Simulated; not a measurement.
## SnF4 (I4/mmm): a band-gap study from PBE to G0W0 at the band limit

Wanted: the gap of SnF4 (I4/mmm) by functionals, hybrids and G0W0, carried to the basis limit, with what remains uncertain.

Program: an electronic-structure code. Level of theory: density functionals, hybrids, G0W0, plane waves, PAW. Results are calculated unless marked as measured.

## (1) Set-up

The structure is tetragonal, space group I4/mmm (No. 139). Conventional cell: a = 4.050 Å, b = 4.050 Å, c = 7.930 Å, α = 90.00°, β = 90.00°, γ = 90.00°. Nearest to Sn lie 6 F at 1.88 to 2.02 Å. F has 1 Sn at 1.88 Å nearest. Nearest to F lie 2 Sn at 2.02 Å. Farther neighbours and most contacts between anions are not listed.

The cell and positions come from the Crystallography Open Database and are kept as given unless a step says otherwise. The default PAW set here is soft_2. Its files were made with PBE.

## (2) PBE bands

The cheap functional maps the bands first; the places of the edges decide which points the dearer methods must see.

This step: DFT, PBE, plane waves, PAW.

input.yaml

```yaml
crystal:
  lattice:
    - [-2.025, 2.025, 3.965]
    - [2.025, -2.025, 3.965]
    - [2.025, 2.025, -3.965]
  atoms:
    - { symbol: Sn, position: [0.0, 0.0, 0.0] }
    - { symbol: F, position: [0.237, 0.237, 0.0] }
    - { symbol: F, position: [0.763, 0.763, 0.0] }
    - { symbol: F, position: [0.5, 0.0, 0.5] }
    - { symbol: F, position: [0.0, 0.5, 0.5] }
kpoints:
  mp_grid: { grid: [8, 8, 8] }
  band_path:
    path:
      - [[0.0, 0.0, 0.0], [1.140690938107e-17, -1.140690938107e-17, 0.5], [0.25, 0.25, 0.25], [1.330369694729e-17, 0.5, -1.330369694729e-17], [0.0, 0.0, 0.0], [0.5, 0.5, -0.5], [0.3152084204634, 0.6847915795366, -0.3152084204634]]
      - [[-0.3152084204634, 0.3152084204634, 0.3152084204634], [0.0, 0.0, 0.0]]
      - [[1.140690938107e-17, -1.140690938107e-17, 0.5], [-0.1304168409268, 0.1304168409268, 0.5]]
      - [[0.5, 0.5, -0.1304168409268], [0.5, 0.5, -0.5]]
    npoints: 10
hamiltonian:
  xc: pbe
scf:
  occupations: { method: fermi_dirac, width: 0.02 }
  n_extra_bands: 5
output:
  forces: true
  stress: true
  eigenvalues: true
  write_density: true
  write_potential: true
  elf: true
  volumetric_format: npy
```

Started as:

```bash
$ dft run input.yaml --threads 3 --pin off --max-ram 64512MiB --backend cuda --events-out ev --progress --plain --runs-dir out --devices 1 --max-vram 24GiB  # rebuilt from the run's record
```

Numbers of over 12 decimals in the logs are rounded to 6 here.

The log of the run:

```text
scf.n_extra_bands = 5 over 21 filled bands (N_el = 42.0): the run solves 26 bands
GPUs: using 1 of 1 available (devices: 1).
Engine: dft, x86_64-unknown-linux-gnu
Pseudopotentials: kind: paw
Pseudopotential: Sn, paw, valence charge 14, recommended cutoff 420 eV (normal), Sn.paw
Pseudopotential: F, paw, valence charge 7, recommended cutoff 420 eV (normal), F.paw
Functional definition: PBE
  parameter kappa = 0.804
  parameter beta = 0.066725
  exchange = pbe_x(kappa = kappa, mu = beta*pi^2/3)
  correlation = pbe_c(beta = beta)
device memory: the entry about to start is reckoned to put 2.3 GiB on a device that reports 78.0 GiB free (of which the cap on the GPU budget leaves the run 24.0 GiB)
GPU FFT provider: cuFFT
GPU libraries: cuBLAS 13.8.2, cuFFT 12.4.0, cuSOLVER 12.3.4
Crystal: 5 atoms, lattice volume = 65.036 Å³
Basis set: ecut = 420 eV, 1273 PW (Γ), exchange–correlation on 72×72×72 points (8 copies of the dense FFT grid, shifted against one another)
Bands: 26, of which v1, the nominal top of the filled ones, is band 21 counted from 1 (20 counted from 0)
Symmetry: 16 space group operations
Space group: I4/mmm (ITA 139), of the structure as read, at distance tolerance 4.0e-5 Å
k-points: 59 of 512
Non-local potential: Sn, projectors of the file, l = 0: 2, l = 1: 2, l = 2: 2, l = 3: 2
Non-local potential: F, projectors of the file, l = 0: 2, l = 1: 2, l = 2: 1
PAW form: soft (Blöchl's): semilocal exchange-correlation on the pseudo side does not see the compensation charge
PAW one-centre angular grid: Sn, 590 points (default); XC on 64 Gauss nodes
PAW one-centre angular grid: F, 110 points (default); XC on 64 Gauss nodes
Initial density: superposition of atomic densities (neutral atoms: chi_scale 0, normalization atom), corrected by the library's trained network
Initial wavefunctions: pseudopotential atomic-orbital guess
GPU buffer pool allocated for 46656 grid points (all kernels)
GPU transforms: local potential and band sums: pruned to the plane-wave sphere, on 36×36×36
Functional: x = pbe(κ = 0.804, μ = 0.219515), c = pbe(β = 0.066725)
SCF iter   1: F=—  HF=-9258.210933 eV  |F-HF|=—  |Δ(HF+E_count)|=         —  Δρ=2.22e-3  dr2=2.96e-3  ethr=1.77e-3  ⟨swp⟩=6.3  Hψ=7493  notcnv=0
preconditioner: auto → none  [insulator: Δε(μ)=3.596 eV  Ē_g=20.621 eV  σ=0.020 eV  W_gap=1.00  n_scr=14 (ndim 8)  ℏωp=29.8 eV  f_vac=0.107  D(μ)=0.00/eV (n_scr^D=0)  ε∞_Penn≈3.1]
SCF iter   2: F=—  HF=-9258.211693 eV  |F-HF|=—  |Δ(HF+E_count)|=   7.60e-4  Δρ=2.27e-3  dr2=1.57e-3  ethr=7.04e-6  ⟨swp⟩=2.8  Hψ=3526  notcnv=0  defer=59
SCF iter   3: F=—  HF=-9258.211566 eV  |F-HF|=—  |Δ(HF+E_count)|=   1.27e-4  Δρ=6.99e-4  dr2=1.39e-4  ethr=3.74e-6  ⟨swp⟩=2.0  Hψ=2330  notcnv=0  defer=59
SCF iter   4: F=—  HF=-9258.211722 eV  |F-HF|=—  |Δ(HF+E_count)|=   1.57e-4  Δρ=1.33e-4  dr2=4.18e-6  ethr=3.30e-7  ⟨swp⟩=2.7  Hψ=2733  notcnv=0  defer=59
SCF iter   5: F=—  HF=-9258.211894 eV  |F-HF|=—  |Δ(HF+E_count)|=   1.72e-4  Δρ=4.40e-5  dr2=4.06e-7  ethr=9.96e-9  ⟨swp⟩=2.0  Hψ=2655  notcnv=0  defer=59
SCF iter   6: F=—  HF=-9258.211895 eV  |F-HF|=—  |Δ(HF+E_count)|=   4.35e-7  Δρ=1.90e-5  dr2=1.27e-7  ethr=2.38e-10  ⟨swp⟩=13.0  Hψ=12271  notcnv=0
SCF iter   7: F=-9258.211895 eV  HF=-9258.211895 eV  |F-HF|=2.40e-9  |Δ(HF+E_count)|=   3.60e-8  Δρ=3.72e-6  dr2=4.93e-9  ethr=2.38e-10  ⟨swp⟩=9.8  Hψ=10953  notcnv=0
SCF 1 converged in 7 iterations: F = -9258.211895 eV  dr2 = 4.93e-9
[...]
device memory: the entry about to start is reckoned to put 2.6 GiB on a device that reports 75.6 GiB free (of which the cap on the GPU budget leaves the run 24.0 GiB)
NSCF: frozen V_eff on 94 k-points, pencils in batches of 32, up to order 116
SCF converged after 7 iterations
Free energy (F): -9258.211895 eV
Harris-Foulkes:  -9258.211895 eV  (|F-HF|=2.40e-9)
Internal energy: -9258.211895 eV  (E = F + TS)
E sigma→0 (E₀):  -9258.211895 eV
Fermi energy:    4.504376 eV
--- Per-component energies (eV) ---
  E_band       = -297.554449
  E_kinetic    = 1015.400933
  E_local      = -3443.587082  (includes V_loc(G=0)·N_el)
  E_nonlocal   = 265.641502
  E_hartree    = 1502.931444
  E_xc         = -696.595214
  E_vxc        = -499.544052  (∫ρ·V_xc dr)
  E_paw        = -4952.769953  (= ΣΔE_a)
  E_vpaw       = -641.339232  (= ΣTr[D̂ρ^β])
  E_aug_tail   = 0.008332  (compensation charges beyond the density's cutoff)
  E_ewald      = -2949.241856
  E_smearing   = -0.000000  (= −TS)
  E_closure    = -0.000000  (closes the sum)
  Σ components = -9258.211895   (vs F -9258.211895, Δ=0.00e0)
--- Forces (eV/Å), atoms counted from 1 ---
  atom   1  Sn    -0.00000000     0.00000000    -0.00000000
  atom   2  F     -0.00000000     0.00000000     0.64932809
  atom   3  F     -0.00000000     0.00000000    -0.64932809
  atom   4  F     -0.00000000     0.00000000     0.00000000
  atom   5  F      0.00000000     0.00000000     0.00000000
  max |Σ_I F_I| component: 2.22e-16 eV/Å
--- Stress (GPa, compression-positive) ---
        8.354946       0.000000       0.000000
        0.000000       8.354946       0.000000
        0.000000      -0.000000       8.669534
  P = ⅓ Tr σ = 8.4598 GPa (84.598 kbar)
--- Band table (eV; the first three rows and the last of 59) ---
  k-point 0: bands = [... 17 lower, 1.5009, 1.5009, 2.4672, 2.4672, 6.2662, 14.5108, 15.5800, 15.5800, ... 1 higher]
  k-point 1: bands = [... 17 lower, 1.6467, 1.6634, 2.1954, 2.4719, 6.7505, 14.5933, 14.9786, 15.6221, ... 1 higher]
  k-point 2: bands = [... 17 lower, 1.6561, 1.8751, 2.0720, 2.4746, 7.9614, 13.6032, 14.2412, 15.3771, ... 1 higher]
  k-point 58: bands = [... 17 lower, 1.6689, 1.6689, 2.5485, 2.5485, 7.4451, 13.2866, 15.4129, 16.0791, ... 1 higher]
```

Elapsed: 11 s, on 1 × NVIDIA H100 80GB HBM3 (shared by 3 runs) with 3 threads of AMD EPYC 7R13 (Zen 3), shared host; peak memory 0.97 GiB.

In the SCF lines HF is the Harris–Foulkes energy and dr2 the Hartree energy of the density residual, in eV; the loop may stop once dr2 is under the threshold and the program's other checks hold. Hψ counts applications of the Hamiltonian.

This step gave:

```yaml
pressure: 8.460 GPa
filled_bands: 21
gap: 3.561 eV
valence_top_at: X
conduction_bottom_at: Γ
least_direct_gap: 3.799 eV
```

The gap is indirect, with the least direct gap 0.24 eV higher. The pressure of 8 GPa says that this functional would expand the cell; it is kept.

The electronic bands at the labelled points (eV, zero at the top of the highest nominally filled band):

```
     point  band 18  band 19  band 20  band 21  band 22  band 23  band 24  band 25
         Γ    -1.20    -1.20    -0.24    -0.24     3.56    11.81    12.87    12.87
   halfway    -1.05    -0.83    -0.63    -0.23     5.26    10.90    11.54    12.67
         X    -0.95    -0.62    -0.28     0.00     7.99     8.94     9.54    11.37
   halfway    -1.02    -0.78    -0.21    -0.03     7.99     9.03     9.45    11.35
         P    -1.11    -1.11    -0.10    -0.10     7.99     9.24     9.24    11.32
   halfway    -0.97    -0.89    -0.31    -0.23     6.73     9.42    11.13    11.67
         N    -0.81    -0.75    -0.62    -0.49     6.21     9.56    12.04    12.45
   halfway    -1.04    -0.87    -0.48    -0.37     4.64    11.18    12.37    12.66
         Γ    -1.20    -1.20    -0.24    -0.24     3.56    11.81    12.87    12.87
   halfway    -1.12    -1.12    -0.20    -0.20     4.21    10.92    13.11    13.11
         M    -1.04    -1.04    -0.16    -0.16     4.74    10.58    12.71    13.37
   halfway    -1.04    -0.98    -0.25    -0.17     5.08    10.76    11.75    13.11
         S    -1.01    -0.82    -0.49    -0.25     5.95    10.18    11.27    12.64
jump to S0    -1.01    -0.82    -0.49    -0.25     5.95    10.18    11.27    12.64
   halfway    -0.98    -0.72    -0.70    -0.45     4.99    10.82    12.52    12.89
         Γ    -1.20    -1.20    -0.24    -0.24     3.56    11.81    12.87    12.87
 jump to X    -0.95    -0.62    -0.28     0.00     7.99     8.94     9.54    11.37
   halfway    -1.01    -0.61    -0.31    -0.01     7.61     9.32     9.69    11.36
         R    -1.17    -0.59    -0.38    -0.02     6.99     9.94    10.11    11.30
 jump to G    -1.17    -0.59    -0.38    -0.02     6.99     9.94    10.11    11.30
   halfway    -1.15    -0.81    -0.36    -0.11     5.38    10.88    11.60    12.03
         M    -1.04    -1.04    -0.16    -0.16     4.74    10.58    12.71    13.37
```

Valence density in the ac plane of the conventional cell at fractional y = 0.000, with atoms of Sn and F within 0.2 Å of it. It is the smooth field of the valence electrons, not physical close to the nuclei.

Values in e/Å³, 24 rows by 14 columns, each cell a mean:
```
12  7  2  1  1  3  7 10  5  2  1  1  4  9
 4  2  1  0  0  1  2  2  1  1  0  1  1  3
 1  1  0  0  0  0  0  0  0  0  0  0  1  1
 2  1  1  0  0  0  0  0  0  0  0  0  1  2
 7  4  1  0  0  0  0  0  0  0  0  1  2  6
13  7  2  0  0  0  0  0  0  0  0  1  4 10
 7  4  1  0  0  0  0  0  0  0  0  0  2  5
 1  1  0  0  0  0  0  0  0  0  0  0  0  1
 0  0  0  0  0  0  0  0  0  0  0  0  0  0
 0  0  0  0  0  0  1  1  1  0  0  0  0  0
 0  0  0  0  0  2  4  6  3  1  0  0  0  0
 0  0  0  0  1  3 10 13  7  2  0  0  0  0
 0  0  0  0  1  3  8 10  5  1  0  0  0  0
 0  0  0  0  0  1  2  2  1  1  0  0  0  0
 0  0  0  0  0  0  0  0  0  0  0  0  0  0
 0  0  0  0  0  0  0  0  0  0  0  0  0  0
 3  2  1  0  0  0  0  0  0  0  0  0  1  2
11  6  2  0  0  0  0  0  0  0  0  1  3  8
11  6  2  0  0  0  0  0  0  0  0  1  3  9
 4  2  1  0  0  0  0  0  0  0  0  0  1  3
 1  1  0  0  0  0  0  0  0  0  0  0  1  1
 2  1  1  0  0  0  1  1  1  0  0  0  1  1
 7  4  2  0  1  2  4  6  3  1  0  1  3  6
15  9  3  1  1  3  9 12  7  2  1  1  5 12
```
Columns run along a (4.0 Å), rows up along c (7.9 Å), edges of the conventional cell, whose origin can differ from the input's. Atoms in or near the plane, at fractional coordinates: Sn at (0.00, 0.00), F at (0.00, 0.24), F at (0.00, 0.76), F at (0.50, 0.50), F at (0.50, 0.00).

ELF in the ac plane of the conventional cell at fractional y = 0.000, with atoms of Sn and F within 0.2 Å of it. It is the smooth field of the valence electrons, not physical close to the nuclei.

Ten even steps from '0' (0.00) to '9' (0.81), each cell a mean:
```
00125988983210
11213799962121
32211367521123
87620012101467
79951000003798
69972000004898
99961000003899
98620000000479
54200244310024
00003789862000
00037999995100
00048986997200
00048998996200
00015899974000
21001467631012
76410012100257
99840000002699
79972000004898
69962000004898
88741000002688
55310244310245
12212689741122
01214899972210
00125976883200
```
Columns run along a (4.0 Å), rows up along c (7.9 Å), edges of the conventional cell, whose origin can differ from the input's. Atoms in or near the plane, at fractional coordinates: Sn at (0.00, 0.00), F at (0.00, 0.24), F at (0.00, 0.76), F at (0.50, 0.50), F at (0.50, 0.00).

## (3) LDA

A second semilocal functional shows how much of the gap hangs on that choice alone.

This step: DFT, LDA, plane waves, PAW.

input.yaml

```yaml
crystal:
  lattice:
    - [-2.025, 2.025, 3.965]
    - [2.025, -2.025, 3.965]
    - [2.025, 2.025, -3.965]
  atoms:
    - { symbol: Sn, position: [0.0, 0.0, 0.0] }
    - { symbol: F, position: [0.237, 0.237, 0.0] }
    - { symbol: F, position: [0.763, 0.763, 0.0] }
    - { symbol: F, position: [0.5, 0.0, 0.5] }
    - { symbol: F, position: [0.0, 0.5, 0.5] }
kpoints:
  mp_grid: { grid: [8, 8, 8] }
  band_path:
    path:
      - [0.0, 0.0, 0.0]
      - [0.0, 0.0, 0.5]
      - [0.25, 0.25, 0.25]
      - [0.0, 0.5, 0.0]
      - [0.5, 0.5, -0.5]
      - [0.3152084205, 0.6847915795, -0.3152084205]
      - [-0.3152084205, 0.3152084205, 0.3152084205]
      - [-0.1304168409, 0.1304168409, 0.5]
    npoints: 1
hamiltonian:
  xc: lda
scf:
  occupations: { method: fixed }
  n_extra_bands: 5
output:
  forces: true
  stress: true
  eigenvalues: true
```

The log of the run:

```text
[...]
GPUs: using 1 of 1 available (devices: 1).
[...]
GPU FFT provider: cuFFT
GPU libraries: cuBLAS 13.8.2, cuFFT 12.4.0, cuSOLVER 12.3.4
Crystal: 5 atoms, lattice volume = 65.036 Å³
Basis set: ecut = 420 eV, 1273 PW (Γ)
Bands: 26, of which v1, the nominal top of the filled ones, is band 21 counted from 1 (20 counted from 0)
Symmetry: 16 space group operations
[...]
k-point 0: bands = [... 17 lower, 1.0469, 1.0522, 2.0490, 2.0490, 5.6212, 13.6513, 14.8065, 14.8065, ... 1 higher]
  k-point 1: bands = [... 17 lower, 1.2084, 1.2145, 1.7617, 2.0538, 6.1099, 13.7691, 14.2160, 14.8156, ... 1 higher]
  k-point 2: bands = [... 17 lower, 1.1991, 1.4530, 1.6374, 2.0565, 7.3170, 12.8569, 13.4838, 14.6159, ... 1 higher]
  k-point 58: bands = [... 17 lower, 1.2332, 1.2332, 2.1330, 2.1330, 6.8191, 12.5204, 14.5277, 15.3158, ... 1 higher]
[key lines of the parts left out:]
SCF converged after 7 iterations
Free energy (F): -9055.144591 eV
Fermi energy:    2.295313 eV
P = ⅓ Tr σ = -0.8747 GPa (-8.747 kbar)
```

Wall time 13 s (1 × NVIDIA H100 80GB HBM3 (shared by 3 runs) with 3 threads); peak memory 0.94 GiB; 19 s of CPU time.

This step gave:

```yaml
pressure: -0.8747 GPa
gap: 3.326 eV
valence_top_at: X
conduction_bottom_at: Γ
least_direct_gap: 3.572 eV
```

The gap stands −0.23 eV against PBE.

## (4) PBE+SOC

The many-body steps leave out spin-orbit coupling, so its effect is taken from a two-component run, with twice the bands.

This step: DFT, PBE with spin-orbit coupling, plane waves, PAW.

input.yaml, as its differences from that of step 3:

```diff
@@ -25,6 +25,9 @@
 hamiltonian:
-  xc: lda
+  xc: pbe
 scf:
   occupations: { method: fixed }
-  n_extra_bands: 5
+  n_extra_bands: 10
+magnetization:
+  noncollinear: true
+  spin_orbit: true
 output:
```

The log of the run:

```text
[...]
GPUs: using 1 of 1 available (devices: 1).
[...]
non-collinear run that drives no moment, with spin-orbit: no starting moment large enough to seed its density (crystal.atoms[].spin), no starting occupations that ask for one, no magnetisation constraint and no magnetic field, so the semilocal B_xc is pinned to zero
[...]
k-point 0: bands = [... 38 lower, 2.4432, 2.4432, 2.4869, 2.4869, 6.2689, 6.2689, 14.5118, 14.5118, ... 6 higher]
  k-point 1: bands = [... 38 lower, 2.1916, 2.1916, 2.4713, 2.4713, 6.7525, 6.7525, 14.5630, 14.5630, ... 6 higher]
  k-point 2: bands = [... 38 lower, 2.0717, 2.0717, 2.4728, 2.4728, 7.9607, 7.9607, 13.5105, 13.5105, ... 6 higher]
  k-point 58: bands = [... 38 lower, 2.5229, 2.5229, 2.5700, 2.5700, 7.4487, 7.4487, 13.2707, 13.2707, ... 6 higher]
[key lines of the parts left out:]
SCF converged after 8 iterations
Magnetization: |M| = 0.0000 μB,  M = (+0.0000, +0.0000, +0.0000) μB
Free energy (F): -9260.347493 eV
Fermi energy:    2.703999 eV
P = ⅓ Tr σ = 8.4357 GPa (84.357 kbar)
```

It took 5.7 s on 1 × NVIDIA H100 80GB HBM3 (shared by 3 runs) with 3 threads; peak memory 0.99 GiB; 9.3 s of CPU time.

This step gave:

* pressure: 8.436 GPa
* gap: 3.565 eV
* valence top at: X
* conduction bottom at: Γ
* least direct gap: 3.782 eV

The gap is that of PBE.

## (5) r2SCAN

r2SCAN sits between gradient functionals and hybrids in what it does to gaps, at little more than semilocal cost.

This step: DFT, r2SCAN, plane waves, PAW.

input.yaml, as its differences from that of step 4:

```diff
@@ -25,9 +25,6 @@
 hamiltonian:
-  xc: pbe
+  xc: r2scan
 scf:
   occupations: { method: fixed }
-  n_extra_bands: 10
-magnetization:
-  noncollinear: true
-  spin_orbit: true
+  n_extra_bands: 5
 output:
@@ -36 +33,5 @@
   eigenvalues: true
+  write_density: true
+  write_potential: true
+  elf: true
+  volumetric_format: npy
```

The log of the run:

```text
[...]
GPUs: using 1 of 1 available (devices: 1).
[...]
GPU FFT provider: cuFFT
GPU libraries: cuBLAS 13.8.2, cuFFT 12.4.0, cuSOLVER 12.3.4
Crystal: 5 atoms, lattice volume = 65.036 Å³
Basis set: ecut = 500 eV, 1663 PW (Γ), exchange–correlation on 144×144×144 points (64 copies of the dense FFT grid, shifted against one another)
[...]
k-point 0: bands = [... 17 lower, 0.8891, 0.8891, 1.8615, 1.8615, 6.4187, 14.7593, 16.0627, 16.0627, ... 1 higher]
  k-point 1: bands = [... 17 lower, 1.0221, 1.0534, 1.5964, 1.8667, 6.9157, 14.8852, 15.4348, 16.0505, ... 1 higher]
  k-point 2: bands = [... 17 lower, 1.0629, 1.2397, 1.4650, 1.8709, 8.1730, 14.0100, 14.6291, 15.8281, ... 1 higher]
  k-point 58: bands = [... 17 lower, 1.0437, 1.0437, 1.9432, 1.9432, 7.6577, 13.5396, 15.5728, 16.5948, ... 1 higher]
[key lines of the parts left out:]
SCF converged after 7 iterations
Free energy (F): -9279.167416 eV
Fermi energy:    2.101745 eV
P = ⅓ Tr σ = 2.1433 GPa (21.433 kbar)
```

Elapsed: 4.6 s, on 1 × NVIDIA H100 80GB HBM3 (shared by 3 runs) with 3 threads; peak memory 1.1 GiB; 5.4 s of CPU time.

Numbers from this step:

| Item | Value |
| --- | --- |
| pressure | 2.143 GPa |
| gap | 4.317 eV |
| valence top at | X |
| conduction bottom at | Γ |
| least direct gap | 4.557 eV |

The gap stands +0.76 eV against PBE.

## (6) HSE06

The screened hybrid is the usual rung above semilocal functionals: a quarter of exact exchange, cut off beyond a few ångström.

This step: DFT, HSE06, plane waves, PAW.

input.yaml, as its differences from that of step 5:

```diff
@@ -12,3 +12,3 @@
 kpoints:
-  mp_grid: { grid: [8, 8, 8] }
+  mp_grid: { grid: [6, 6, 6] }
   band_path:
@@ -25,3 +25,3 @@
 hamiltonian:
-  xc: r2scan
+  xc: hse06
 scf:
```

The log of the run:

```text
[...]
--- Band table (eV; the first three rows and the last of 30) ---
  k-point 0: bands = [... 17 lower, -0.2924, -0.1884, 0.7345, 0.7345, 6.7323, 15.1188, 16.4975, 16.4975, ... 1 higher]
  k-point 1: bands = [... 17 lower, -0.0734, 0.0032, 0.2987, 0.7413, 7.6082, 15.3249, 15.3975, 16.4981, ... 1 higher]
  k-point 2: bands = [... 17 lower, 0.0246, 0.1955, 0.6294, 0.7280, 9.6641, 13.3289, 14.4836, 15.5027, ... 1 higher]
  k-point 29: bands = [... 17 lower, -0.1190, -0.1190, 0.8042, 0.8042, 8.0152, 13.9195, 15.9167, 17.0694, ... 1 higher]
[key lines of the parts left out:]
Free energy (F): -9261.722465 eV
Fermi energy:    0.968101 eV
P = ⅓ Tr σ = 2.6547 GPa (26.547 kbar)
```

It took 32 s on 1 × NVIDIA H100 80GB HBM3 (shared by 3 runs) with 3 threads; peak memory 3 GiB.

Numbers from this step:

```
gap                  : 5.764 eV
valence top at       : X
conduction bottom at : Γ
least direct gap     : 5.998 eV
```

The gap stands +2.20 eV against PBE.

(Continued in part 2 of 3.)

[Paths, hosts, dates, memory and timing lines, banners, echoed tables and standing remarks are left out of the program output.]

[Logs are printed without paths, hosts, clocks, repeated set-up lines and the standing remarks that a program may print on its own settings, such as how far it seeks lower states.]

[Runs of the session that timed out or met a known fault of the program may be left out.]

[Cells called generated may have been cut or substituted from an entry of the Crystallography Open Database or the Materials Project.]

[Hosts, paths, dates, database ids (printed as entryN), source tags and the programs' standing remarks are cut or masked in the printed files.]
